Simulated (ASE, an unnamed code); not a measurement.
# How settings change the result for fluorite-type SrCl2, displaced supercell (96 atoms), part 2 of 2

Aim: see how far forces, energy, pressure and gap of fluorite-type SrCl2, displaced supercell (96 atoms) move when the settings change, and what each change costs. A setting counts as converged where the r.m.s. difference of forces stays under 1 % of the r.m.s. force.

unnamed code; Kohn-Sham DFT, PBE, PAW (set soft_2), plane waves.

The cell: 32 Sr and 64 Cl. Only the Γ point is sampled, in a cell whose shortest periodic width is 14 Å.

So far. Step 4 (Cutoff 350 eV): Forces differ from the reference by 0.33 meV/Å r.m.s., 0.11 % of their size, well within a tolerance of 1 %; the energy by +0.69 meV/atom. Step 5 (Functional r2SCAN (500 eV)): Forces differ from the reference by 20 meV/Å r.m.s., 6.7 % of their size; the pressure by -0.68 GPa and the gap by +0.59 eV. It took 1.8 min and 7 cycles; the reference's time can't be set against it, since the two runs asked for unlike analyses.

**6. Dispersion D4**

Semilocal functionals miss long-range dispersion, so a term for it is added. Such a term doesn't depend on the density, so the levels stay.

This step: Kohn-Sham DFT, PBE+D4, PAW (set soft_2), plane waves (unnamed code).

Contents of input.yaml:

```yaml
crystal:
  lattice:
    - [13.9534, 0.0, 0.0]
    - [0.0, 13.9534, 0.0]
    - [0.0, 0.0, 13.9534]
  atoms:
    [... the 96 atom lines of step 2 ...]
kpoints:
  mp_grid: { grid: [1, 1, 1] }
hamiltonian:
  xc: pbe
  dispersion: d4
scf:
  occupations: { method: fixed }
output:
  forces: true
  stress: true
  populations: true
  dos:
    method: { smearing: { sigma: 0.15 } }
    de: 0.1
    projected: { site_lists: { Cl: [Cl], Sr: [Sr] } }
  eigenvalues: true
```

Command:

```console
dft run input.yaml --threads 4 --pin off --max-ram 8192MiB --backend cpu --events-out ev --progress --plain --runs-dir out
```

Numbers of over 12 decimals in the logs are rounded to 6 here.

The program printed:

```text
[...]
Crystal: 96 atoms, lattice volume = 2716.690 Å³
Basis set: ecut = 420 eV, 52923 PW (Γ), exchange–correlation on 192×192×192 points (8 copies of the dense FFT grid, shifted against one another)
Bands: 480, of which v1, the nominal top of the filled ones, is band 384 counted from 1 (383 counted from 0)
Symmetry: 1 space group operations
[...]
k-points: 1
[...]
SCF iter   1: F=—  HF=-182758.829310 eV  |F-HF|=—  |Δ(HF+E_count)|=         —  Δρ=4.63e-4  dr2=1.72e-2  ethr=1.77e-3  ⟨swp⟩=6.0  Hψ=2049  notcnv=0  defer=92
[...]
SCF iter   6: F=—  HF=-182758.848401 eV  |F-HF|=—  |Δ(HF+E_count)|=   2.53e-6  Δρ=1.89e-6  dr2=1.38e-7  ethr=2.74e-10  ⟨swp⟩=2.0  Hψ=727  notcnv=0  defer=94
SCF iter   7: F=-182758.848401 eV  HF=-182758.848401 eV  |F-HF|=9.43e-9  |Δ(HF+E_count)|=   1.63e-7  Δρ=5.18e-7  dr2=9.46e-9  ethr=1.30e-11  ⟨swp⟩=25.0  Hψ=3985  notcnv=0
SCF 1 converged in 7 iterations: F = -182758.848401 eV  dr2 = 9.46e-9
[...]
SCF converged after 7 iterations
Free energy (F): -182758.848401 eV
[...]
Internal energy: -182758.848401 eV  (E = F + TS)
E sigma→0 (E₀):  -182758.848401 eV
Fermi energy:    3.394008 eV
[...]
Σ components = -182758.848401   (vs F -182758.848401, Δ=0.00e0)
--- Forces (eV/Å), atoms counted from 1 ---
  atom   1  Sr     0.16492372     0.41327923    -0.42419131
  atom   2  Cl    -0.07597359     0.15174030    -0.13249285
  atom   3  Cl     0.02048002     0.24406849    -0.31042001
  atom   4  Sr     0.03597427    -0.22789613     0.09957564
[...]
atom  96  Cl    -0.42386787     0.39463076     0.57935802
  max |Σ_I F_I| component: 6.52e-6 eV/Å
--- Stress (GPa, compression-positive) ---
        0.387441       0.068187      -0.018927
        0.068187       0.385620       0.033872
       -0.018927       0.033872       0.406745
  P = ⅓ Tr σ = 0.3933 GPa (3.933 kbar)
--- Band table (eV) ---
[...]
--- Löwdin populations: 96 sites ---
  site symbol       q [e]
     0     Sr      8.3481
     1     Cl      7.7319
     2     Cl      7.7281
[...]
95     Cl      7.7298
  spilling = 0.008028 (of n_electrons = 768.000000)
```

It took 45 s on 4 threads of Arm Neoverse V2, shared host; peak memory 3.4 GiB; 2.9 min of CPU time.

Forces differ from the reference by 1.4 meV/Å r.m.s., 0.47 % of their size; the pressure by -1.1 GPa.

**7. The ladder side by side**

Each row is set against the plane-wave reference (Kohn-Sham DFT, PBE, PAW (set soft_2), plane waves; r.m.s. force component 0.304 eV/Å). Energies are set beside the reference only for runs with its functional, potentials and electron count. The program adds a Pulay correction for the finite basis to its stress, so pressure follows the cutoff otherwise than in a code without one. Times are for 4 threads of Arm Neoverse V2, shared host. The reference's time includes ELF and grids, which some other runs skip.

```csv
run,"Δ force, r.m.s. (meV/Å)",share of r.m.s. force (%),Δ energy (meV/atom),Δ pressure (GPa),Δ gap (eV),cycles,time,host memory (GiB)
reference,-,-,-,-,-,7,51 s,3.4
cutoff 500 eV,0.028,0.0092,-0.0545,-4.0e-4,0,7,61 s,4.3
cutoff 350 eV,0.334,0.110,0.687,0.0015,1.0e-4,7,36 s,2.8
functional r2SCAN (500 eV),20.3,6.70,-,-0.678,0.589,7,1.8 min,7.3
dispersion D4,1.43,0.469,-,-1.12,0,7,45 s,3.4
```

**8. The reference in detail**

The comparisons rest on this run, so its electronic structure is set out here.

Length of the force by element:

| element | coordination | atoms | mean length of the force (eV/Å) | spread | least | most |
| --- | --- | --- | --- | --- | --- | --- |
| Cl | all | 64 | 0.414 | 0.193 | 0.0712 | 0.912 |
| Sr | all | 32 | 0.573 | 0.290 | 0.0801 | 1.35 |

Löwdin charges by element (they lack the spilled electrons, 0.064 e an atom on average):

| element | coordination | atoms | mean charge (e) | spread | least | most |
| --- | --- | --- | --- | --- | --- | --- |
| Cl | all | 64 | -0.73 | 0.0033 | -0.741 | -0.724 |
| Sr | all | 32 | 1.65 | 0.0013 | 1.65 | 1.66 |

States in the cell by windows of 1 eV, zero at the Fermi level; the larger projections on atomic orbitals stand beside the total:

```
from (eV)  to (eV)  total   Cl p
      -10       -4    0.0    0.0
       -4       -3    5.4    4.7
       -3       -2  112.7  106.3
       -2       -1  166.9  160.2
       -1        0   96.4   94.8
        0        1    2.5    2.5
        1        4    0.0    0.0
        4        5    1.0    0.0
```

With fixed occupations the program's Fermi level is the highest filled level; weight inside the gap is the broadening of levels at its edges.

Between -26 and -10 eV lie 320 more states.

The stored curve holds about 704 of the 768 electrons; the rest, give or take the few that broadening carries across the Fermi level, lie in deeper levels below its range.

The levels nearest the highest filled one (over half full), pooled over k-points and spins:

```csv
level less the highest filled one (eV),occupation
-0.223,2
-0.193,2
-0.165,2
-0.135,2
-0.123,2
0,2
5.00,0
5.13,0
5.19,0
5.24,0
5.59,0
5.61,0
```

Electrostatic potential energy in the ac plane at fractional y = 0.123, with atoms of Cl within 0.2 Å of it. With pseudopotentials it is smooth inside the atoms' cores, unlike the true potential.

Ten even steps from '0' (-46 eV) to '9' (9 eV), each cell a mean:
```
999999999999999999999999999999999999999
999977899999864579999986568999998535899
998410389999610048999951015999995000499
998300279999741269999962126999997323799
999866899999998899999998789999999989999
999999999999999999999999999999999999999
999999999999999999999999999999999999999
999866799999975689999998789999999766899
998300279999610048999962026999996100489
998411379999731158999961016999997201589
999987899999988899999997779999999878999
999999999999999999999999999999999999999
999999999999999999999999999999999999999
999977899999986789999997679999998657999
999510269999720048999951015999995001699
999510279999720148999961016999996202699
999977899999987789999998789999999878999
999999999999999999999999999999999999999
999999999999999999999999999999999999999
999866799999976579999986457999998767999
998400169999830027999961004899984002699
999510279999841148999974126999995102799
999987899999998899999999899999999878999
999999999999999999999999999999999999999
```
Columns run along a (14.0 Å; values clipped at the 3rd and 97th percentile), rows up along c (14.0 Å). Atoms in or near the plane, at fractional coordinates: Cl at (0.13, 0.12), Cl at (0.38, 0.13), Cl at (0.37, 0.37), Cl at (0.13, 0.37), Cl at (0.13, 0.62), Cl at (0.37, 0.62), Cl at (0.37, 0.88), Cl at (0.12, 0.86), Cl at (0.63, 0.13), Cl at (0.87, 0.12), Cl at (0.88, 0.37), Cl at (0.62, 0.37), Cl at (0.62, 0.62), Cl at (0.88, 0.62) and more.

ELF in the ac plane at fractional y = 0.123, with atoms of Cl within 0.2 Å of it. It is the smooth field of the valence electrons, not physical close to the nuclei.

Values, 13 rows by 16 columns, each cell a mean:
```
0.10 0.47 0.50 0.17 0.20 0.62 0.62 0.23 0.16 0.58 0.60 0.23 0.17 0.61 0.66 0.33
0.36 0.78 0.73 0.52 0.41 0.76 0.73 0.50 0.41 0.77 0.73 0.53 0.35 0.80 0.69 0.58
0.22 0.70 0.71 0.33 0.16 0.58 0.60 0.22 0.21 0.65 0.67 0.27 0.12 0.54 0.60 0.24
0.06 0.32 0.36 0.12 0.08 0.38 0.40 0.12 0.06 0.29 0.32 0.09 0.05 0.33 0.40 0.15
0.33 0.79 0.74 0.52 0.38 0.78 0.74 0.50 0.36 0.80 0.79 0.49 0.30 0.81 0.71 0.59
0.22 0.76 0.78 0.40 0.28 0.77 0.77 0.35 0.31 0.79 0.79 0.40 0.20 0.75 0.78 0.43
0.03 0.19 0.24 0.06 0.03 0.21 0.22 0.04 0.04 0.24 0.25 0.05 0.03 0.22 0.26 0.06
0.25 0.79 0.79 0.47 0.30 0.79 0.79 0.39 0.33 0.79 0.79 0.41 0.30 0.80 0.78 0.48
0.30 0.80 0.74 0.54 0.35 0.78 0.76 0.46 0.38 0.78 0.76 0.47 0.32 0.80 0.76 0.51
0.05 0.27 0.32 0.11 0.05 0.29 0.31 0.08 0.06 0.29 0.31 0.08 0.04 0.25 0.29 0.08
0.20 0.70 0.74 0.39 0.18 0.70 0.75 0.39 0.23 0.74 0.77 0.42 0.22 0.73 0.74 0.33
0.33 0.80 0.70 0.60 0.31 0.80 0.71 0.58 0.32 0.79 0.72 0.54 0.37 0.78 0.74 0.53
0.08 0.43 0.50 0.21 0.07 0.38 0.44 0.17 0.07 0.36 0.41 0.15 0.11 0.42 0.44 0.15
```
Columns run along a (14.0 Å), rows up along c (14.0 Å). Atoms in or near the plane, at fractional coordinates: Cl at (0.13, 0.12), Cl at (0.38, 0.13), Cl at (0.37, 0.37), Cl at (0.13, 0.37), Cl at (0.13, 0.62), Cl at (0.37, 0.62), Cl at (0.37, 0.88), Cl at (0.12, 0.86), Cl at (0.63, 0.13), Cl at (0.87, 0.12), Cl at (0.88, 0.37), Cl at (0.62, 0.37), Cl at (0.62, 0.62), Cl at (0.88, 0.62) and more.

Mean Löwdin charges: Cl -0.73, Sr +1.65 e (they miss 0.80 % of the electrons, so they add up to more than the cell's charge).

**9. Structure statistics**

These statistics describe the geometry on which the runs were made.

Density 3.10 g/cm³, 28.30 Å³ an atom.

g(r), total and by pair (bins of 0.2 Å):

| r (Å) | total | Cl-Cl | Cl-Sr | Sr-Sr |
| --- | --- | --- | --- | --- |
| 2.70 | 0.15 | 0.00 | 0.34 | 0.00 |
| 2.90 | 2.69 | 0.00 | 6.07 | 0.00 |
| 3.10 | 3.47 | 0.00 | 7.79 | 0.00 |
| 3.30 | 0.90 | 1.42 | 0.60 | 0.00 |
| 3.50 | 2.67 | 6.00 | 0.00 | 0.00 |
| 3.70 | 0.40 | 0.91 | 0.00 | 0.00 |
| 3.90 | 0.00 | 0.00 | 0.00 | 0.00 |
| 4.10 | 0.00 | 0.00 | 0.00 | 0.00 |
| 4.30 | 0.00 | 0.00 | 0.00 | 0.00 |
| 4.50 | 0.00 | 0.00 | 0.00 | 0.00 |
| 4.70 | 0.56 | 0.77 | 0.00 | 1.97 |
| 4.90 | 3.61 | 5.50 | 0.00 | 10.46 |
| 5.10 | 1.36 | 2.04 | 0.00 | 4.03 |
| 5.30 | 0.03 | 0.02 | 0.00 | 0.23 |
| 5.50 | 0.22 | 0.00 | 0.50 | 0.00 |
| 5.70 | 2.94 | 0.02 | 6.60 | 0.00 |
| 5.90 | 2.69 | 1.24 | 4.82 | 0.00 |
| 6.10 | 1.09 | 2.25 | 0.20 | 0.00 |
| 6.30 | 0.08 | 0.19 | 0.00 | 0.00 |
| 6.50 | 0.00 | 0.00 | 0.00 | 0.00 |
| 6.70 | 0.05 | 0.06 | 0.00 | 0.18 |
| 6.90 | 0.80 | 1.20 | 0.00 | 2.38 |
| 7.10 | 0.54 | 0.80 | 0.00 | 1.60 |
| 7.30 | 0.09 | 0.02 | 0.18 | 0.00 |
| 7.50 | 1.48 | 0.07 | 3.26 | 0.00 |
| 7.70 | 2.96 | 3.29 | 3.36 | 0.00 |
| 7.90 | 1.52 | 3.20 | 0.21 | 0.00 |

Bonds by pair of elements; cutoffs follow the first minimum of g(r), held within bounds set by covalent radii, and pairs that aren't listed don't count as bonded:

| pair A-B | cutoff (Å) | bonds | mean length (Å) | spread (Å) | shortest (Å) | B about A | A about B |
| --- | --- | --- | --- | --- | --- | --- | --- |
| Cl-Sr | 3.62 | 256 | 3.02 | 0.103 | 2.73 | 4 | 8 |

How many atoms have how many bonded neighbours:

```
element  mean   4   8
     Cl     4  64   0
     Sr     8   0  32
```

First main peaks of g(r), for some of the pairs, lie near 3.48 Å (Cl-Cl), 3.02 Å (Cl-Sr) and 4.93 Å (Sr-Sr). By these cutoffs all Cl atoms have 4 and all Sr atoms have 8 bonded neighbours.

A closer look about Sr13, which bears the longest force: 9 atoms, nearest first, numbered in the order of the input, with positions taken from that point.

| atom | x | y | z | distance (Å) | bonds | Löwdin charge (e) | Fx | Fy | Fz (eV/Å) |
| --- | --- | --- | --- | --- | --- | --- | --- | --- | --- |
| Sr13 | 0.00 | 0.00 | 0.00 | 0.00 | 8 | 1.66 | 0.62 | -0.38 | -1.13 |
| Cl66 | -1.57 | 1.62 | 1.52 | 2.72 | 4 | -0.72 | -0.68 | 0.38 | 0.47 |
| Cl95 | -1.72 | -1.77 | 1.41 | 2.85 | 4 | -0.73 | 0.00 | -0.16 | 0.53 |
| Cl14 | 1.82 | 1.68 | 1.52 | 2.91 | 4 | -0.73 | 0.18 | -0.07 | -0.11 |
| Cl45 | 1.73 | -1.89 | 1.59 | 3.02 | 4 | -0.73 | 0.39 | 0.34 | -0.29 |
| Cl56 | -1.67 | 1.58 | -1.96 | 3.02 | 4 | -0.73 | -0.07 | 0.04 | 0.03 |
| Cl75 | -1.68 | -2.01 | -1.91 | 3.24 | 4 | -0.73 | 0.19 | 0.38 | -0.39 |
| Cl12 | 1.87 | 1.70 | -2.03 | 3.24 | 4 | -0.73 | -0.15 | -0.09 | 0.16 |
| Cl29 | 1.94 | -1.81 | -1.95 | 3.30 | 4 | -0.74 | -0.28 | -0.02 | 0.11 |

The column of bonds counts only the pairs Cl-Sr within 3.62 Å; other neighbours, such as metal atoms beside each other in a compound, aren't counted, and periodic images can show an atom twice.

**10. Outcome**

```yaml
free_energy_per_atom: -1903.5441 eV/atom
density: 3.101 g/cm³
pressure: 1.513 GPa
r_m_s_force_component: 0.3036 eV/Å
spacing_of_highest_filled_and_lowest_empty_level: 4.995 eV
wall_time_of_the_5_dft_runs: 5 min
```

In words: Tightening the reference moves its forces by 0.0092 % with a cutoff of 500 eV, within the tolerance. No finished run tests a denser k-mesh on its own, so convergence there is open. Of the other numerical variants, cutoff 350 eV (0.11 %) stays within 1 % of the reference. Among the changes of functional, dispersion, potentials or spin set against this reference, functional r2SCAN (500 eV) moves the forces most, by 20 meV/Å r.m.s. (6.7 %).

Between filled and empty levels lie 5.00 eV at Γ alone; the mesh holds the band edges only if they fold onto it, so the gap at this level can be narrower or closed, while semilocal functionals tend to narrow gaps against experiment. Counting bonds as in the table, all Cl atoms have 4 and all Sr atoms have 8 bonded neighbours.

**Limits.** The geometry starts from published positions, was displaced at random and isn't relaxed at this level: its force components are 0.30 eV/Å r.m.s. The pressure of 1.5 GPa belongs to a cell and atoms that aren't relaxed at this level.

[Logs are printed without paths, hosts, clocks, repeated set-up lines and the standing remarks that a program may print on its own settings, such as how far it seeks lower states.]

[Hosts, paths, dates, database ids (printed as entryN), source tags and the programs' standing remarks are cut or masked in the printed files.]
